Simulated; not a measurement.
# Bands by layer and vacuum level of bilayer AlClO, part 4 of 4

Wanted: the bands by layer, the work function or ionisation potential, and valence spectra of bilayer AlClO.

DFT, LDA, plane-wave PAW, default files, scalar-relativistic.

So far, gap on the k-mesh (eV): step 2 (the crystal that the slab is cut from) 3.29.

## Step 5: A slab without images along the normal

Cutting the Coulomb interaction along the normal removes the images by another route.

Input file input.yaml:

```yaml
crystal:
  lattice:
    - [3.61, 0.0, 0.0]
    - [0.0, 3.62, 0.0]
    - [0.0, 0.0, 27.272]
  atoms:
    - { symbol: Cl, position: [0.5, 0.5, 0.7112121132] }
    - { symbol: Al, position: [0.0, 0.5, 0.6542661722] }
    - { symbol: O, position: [0.0, 0.0, 0.6394621405] }
    - { symbol: O, position: [0.5, 0.5, 0.6102856158] }
    - { symbol: Al, position: [0.5, 0.0, 0.5954831023] }
    - { symbol: Cl, position: [0.0, 0.0, 0.539024555] }
    - { symbol: Cl, position: [0.5, 0.5, 0.460975445] }
    - { symbol: Al, position: [0.0, 0.5, 0.4045168977] }
    - { symbol: O, position: [0.0, 0.0, 0.3897143842] }
    - { symbol: O, position: [0.5, 0.5, 0.3605378595] }
    - { symbol: Al, position: [0.5, 0.0, 0.3457338278] }
    - { symbol: Cl, position: [0.0, 0.0, 0.2887878868] }
  periodic: [true, true, false]
kpoints:
  mp_grid: { grid: [8, 8, 1] }
scf:
  occupations: { method: fermi_dirac, width: 0.02 }
  n_extra_bands: 12
hamiltonian:
  xc: lda
  pseudopotentials: { kind: paw }
output:
  forces: true
  write_potential: true
  volumetric_format: []
  dos:
    projected: true
    de: 0.05
    e_range: [-30, 12]
    method: { smearing: { sigma: 0.12, scheme: gaussian } }
```

On the command line:

```bash
$ dft run input.yaml --threads 4 --pin off --max-ram 8192MiB --backend cpu --events-out ev --progress --plain --runs-dir out
```

Numbers of over 12 decimals in the logs are rounded to 6 here.

The log of the run:

```text
Warning: crystal.periodic: the lattice vector that does not repeat stood 0.000° off the slab's normal, 27.272 Å along it as the deck builds it. The run solves the slab on a vector along the normal, 46.841 Å long, with every atom where it was (on the deck's vector they left 15.75 Å outside them, and the widest stretch free of ions among them is 2.13 Å). A fractional position that the run reports is one of the run's ce [...]
crystal.periodic: the lattice vector that does not repeat stood 0.000° off the slab's normal, 27.272 Å along it as the deck builds it. The run solves the slab on a vector along the normal, 46.841 Å long, with every atom where it was (on the deck's vector they left 15.75 Å outside them, and the widest stretch free of ions among them is 2.13 Å). A fractional position that the run reports is one of the run's cell, which [...]
[...]
Crystal: 12 atoms, lattice volume = 612.124 Å³
Basis set: ecut = 420 eV, 11877 PW (Γ)
Bands: 44, of which v1, the nominal top of the filled ones, is band 32 counted from 1 (31 counted from 0)
Symmetry: 8 space group operations
[...]
k-points: 25 of 64
[...]
SCF iter   1: F=—  HF=-8465.921364 eV  |F-HF|=—  |Δ(HF+E_count)|=         —  Δρ=5.68e-3  dr2=1.87e-1  ethr=1.77e-3  ⟨swp⟩=14.5  Hψ=8779  notcnv=0  defer=7
[...]
SCF iter   8: F=-8465.866066 eV  HF=-8465.866066 eV  |F-HF|=1.46e-8  |Δ(HF+E_count)|=   2.59e-8  Δρ=2.05e-6  dr2=2.32e-8  ethr=1.56e-10  ⟨swp⟩=30.6  Hψ=13399  notcnv=0
SCF 1 converged in 8 iterations: F = -8465.866066 eV  dr2 = 2.32e-8
[...]
SCF converged after 8 iterations
Free energy (F): -8465.866066 eV
[...]
Internal energy: -8465.866066 eV  (E = F + TS)
E sigma→0 (E₀):  -8465.866066 eV
Fermi energy:    -5.908828 eV
[...]
--- Forces (eV/Å), atoms counted from 1 ---
  atom   1  Cl     0.00000000     0.00000000     0.07983371
  atom   2  Al     0.00000000     0.00000000     0.06115587
  atom   3  O      0.00000000     0.00000000     0.00587070
  atom   4  O      0.00000000     0.00000000     0.01742985
  atom   5  Al     0.00000000     0.00000000     0.01819438
  atom   6  Cl     0.00000000     0.00000000    -0.01154763
  atom   7  Cl     0.00000000     0.00000000     0.01154763
  atom   8  Al     0.00000000     0.00000000    -0.01819438
  atom   9  O      0.00000000     0.00000000    -0.01742985
  atom  10  O      0.00000000     0.00000000    -0.00587070
  atom  11  Al     0.00000000     0.00000000    -0.06115587
  atom  12  Cl     0.00000000     0.00000000    -0.07983371
  max |Σ_I F_I| component: 2.78e-17 eV/Å
--- Band table (eV; the first three rows and the last of 25) ---
  k-point 0: bands = [... 28 lower, -8.3134, -8.2980, -8.0184, -8.0004, -3.8928, -3.5453, -3.3244, -3.2549, ... 8 higher]
  k-point 1: bands = [... 28 lower, -8.5984, -8.5411, -7.9753, -7.9709, -3.5424, -3.2963, -3.1076, -3.0213, ... 8 higher]
  k-point 2: bands = [... 28 lower, -8.8886, -8.7547, -8.0809, -7.9681, -2.8006, -2.7191, -2.6465, -2.5517, ... 8 higher]
  k-point 24: bands = [... 28 lower, -8.8670, -8.8670, -8.6386, -8.6386, -1.0290, -1.0290, -0.8863, -0.8863, ... 8 higher]
  ° read free of the cell's end (the report's vacuum.weakly_bound_levels)
```

It took 15 s on 4 threads of AMD EPYC 7B13 (Zen 3), shared host; peak memory 1.4 GiB.

Numbers from this step:

* free energy: -8465.8661 eV
* Fermi energy: -5.909 eV

Maxima picked by a test of local sharpness, so broad peaks and shoulders can be missing; peaks within 0.45 eV of a curve's cut are left out. Valence peaks, by row:

```csv
photon energy (eV),binding energy (eV),height (% of the maximum within 13 eV),main shell,its share (%)
21.2,5.691,16.28,O 2p,82.15
21.2,3.591,37.94,Cl 3p,51.61
21.2,2.991,40.44,Cl 3p,58.48
21.2,1.941,83.05,Cl 3p,63.2
21.2,1.391,78.38,Cl 3p,77.05
21.2,0.5908,100,Cl 3p,81.59
100,17.04,29.78,O 2s,93.65
100,13.29,41.46,Cl 3s,92.25
100,5.691,29.8,O 2p,83.22
100,4.241,48.3,O 2p,68.28
100,3.641,51.65,O 2p,65.44
100,2.991,51.96,O 2p,59.34
100,1.941,99.09,O 2p,57.25
100,1.391,84.77,Cl 3p,58.8
100,0.6408,100,Cl 3p,65.01
1487,17.04,57.48,O 2s,94.11
1487,13.29,143.8,Cl 3s,96.77
1487,5.741,11.77,Al 3s,36.69
1487,4.291,22.77,Cl 3p,45.93
1487,3.641,23.71,Cl 3p,59.34
1487,3.041,24,Cl 3p,69.69
1487,1.891,45.87,Cl 3p,82.29
1487,1.391,46.38,Cl 3p,89.12
1487,0.5908,61.06,Cl 3p,93.03
9252,17.04,28.85,O 2s,90.13
9252,13.29,144.4,Cl 3s,98.39
9252,5.841,6.614,Al 3s,52.08
9252,4.391,9.56,Cl 3s,52.02
9252,1.891,8.002,Cl 3p,59.99
9252,0.6408,8.685,Cl 3p,81.84
```

The planar mean, electrostatic potential oscillates, so the rows of the table below give means over windows of 1 Å about each position, cut where the curve ends. Its maxima inside the range that stand out by 2 % of the span (Å: eV): 8.6: 0.913, 11.9: 0.710, 13.6: 6.06, 15.5: 0.752, 18.6: 0.904. Its minima: 7.9: -2.20, 10.2: -6.32, 12.4: -2.23, 14.8: -2.28, 17.0: -6.31, 19.3: -2.21.

From the valence-band maximum. Planar mean, electrostatic potential against z; means over each step:

```csv
z (Å),"planar mean, electrostatic potential (eV)"
0,7.97
1,7.97
2,7.97
3,7.97
4,7.97
5,7.96
6,7.87
7,5.25
8,-1.17
9,-0.605
10,-5.82
11,-3.35
12,-0.450
13,1.28
14,3.42
15,-1.07
16,-1.67
17,-6.06
18,-2.15
19,-0.755
20,3.01
21,7.73
22,7.96
23,7.97
24,7.97
25,7.97
26,7.97
27,7.97
28,7.97
29,7.97
30,7.97
31,7.97
32,7.97
33,7.97
34,7.97
35,7.97
36,7.97
37,7.97
38,7.97
39,7.97
40,7.97
41,7.97
42,7.97
43,7.97
44,7.97
45,7.97
46,7.97
```

Spectra as before, but with a recipe of its own (widths, and in some runs the light), which changes peak heights and what is resolved: Gaussian 0.1 eV, Lorentzian 0.1 eV plus 0.05 times the binding energy, linear light, analyser at 0°, emission 60° from the normal, Fermi edge at 300 K; some photon energies differ too.

The two runs compared:

```
                                                                quantity  this run  base run  difference
                                   ionisation potential, upper face (eV)     7.968    7.9679      1.0e-4
upper vacuum level less the lowest empty level (Kohn–Sham affinity) (eV)    3.8927    3.8926      1.0e-4
                                                  gap on the k-mesh (eV)    4.0753    4.0753     -2.2e-5
```

The ionisation potential, upper vacuum level less the lowest empty level (Kohn–Sham affinity) and gap on the k-mesh move by 0.00 eV at most against the base run, so this change doesn't matter for them.

## Step 6: Results

| Quantity | Value |
| --- | --- |
| ionisation potential | 7.97 eV |
| electron affinity (Kohn–Sham) | 3.89 eV |

**Reading.** The valence top of bilayer AlClO lies 7.97 eV below the vacuum and the lowest empty level 3.89 eV. The gap on the path is indirect, from a point between Γ and Y to Γ. The scalar-relativistic gap is 0.79 eV wider than in the crystal as given, the usual direction, since the bands that disperse along the stacking narrow in few sheets; relaxation of the sheet may add to it. At 21.2 eV the valence spectrum has its highest listed peaks within 10.8 eV at 0.6 eV (Cl 3p), 1.4 eV (Cl 3p), 1.9 eV (Cl 3p), 3.0 eV (O 2p) and 3.6 eV (O 2p). At 1486.7 eV the valence spectrum has its highest listed peaks within 13 eV at 0.6 eV (Cl 3p), 1.4 eV (Cl 3p), 1.9 eV (Cl 3p), 3.0 eV (Cl 3p) and 3.6 eV (Cl 3p), and the deeper Cl 3s line at 13.3 eV is higher still. The shell named is the one with most of the intensity, cross sections included, not always the one with most states there. In the main run, from 1486.7 eV towards hard X-rays the Cl 3s share grows by 21 points, as its cross section falls more slowly with photon energy than those of the shells it gains on. With Coulomb interaction cut along the normal, the ionisation potential stays within 0.02 eV. The in-plane lattice is the parent's, not this functional's own, and band edges are sensitive to such strain. The affinity uses the Kohn–Sham gap, which is too small, so the true affinity is lower and the true ionisation potential usually higher.

[Logs are printed without paths, hosts, clocks, repeated set-up lines and the standing remarks that a program may print on its own settings, such as how far it seeks lower states.]

[Hosts, paths, dates, database ids (printed as entryN), source tags and the programs' standing remarks are cut or masked in the printed files.]

[Maps of the electrostatic potential energy from the program leave out the sawtooth potential of an applied field or a dipole correction, so their vacuum need not be flat; work functions include it.]
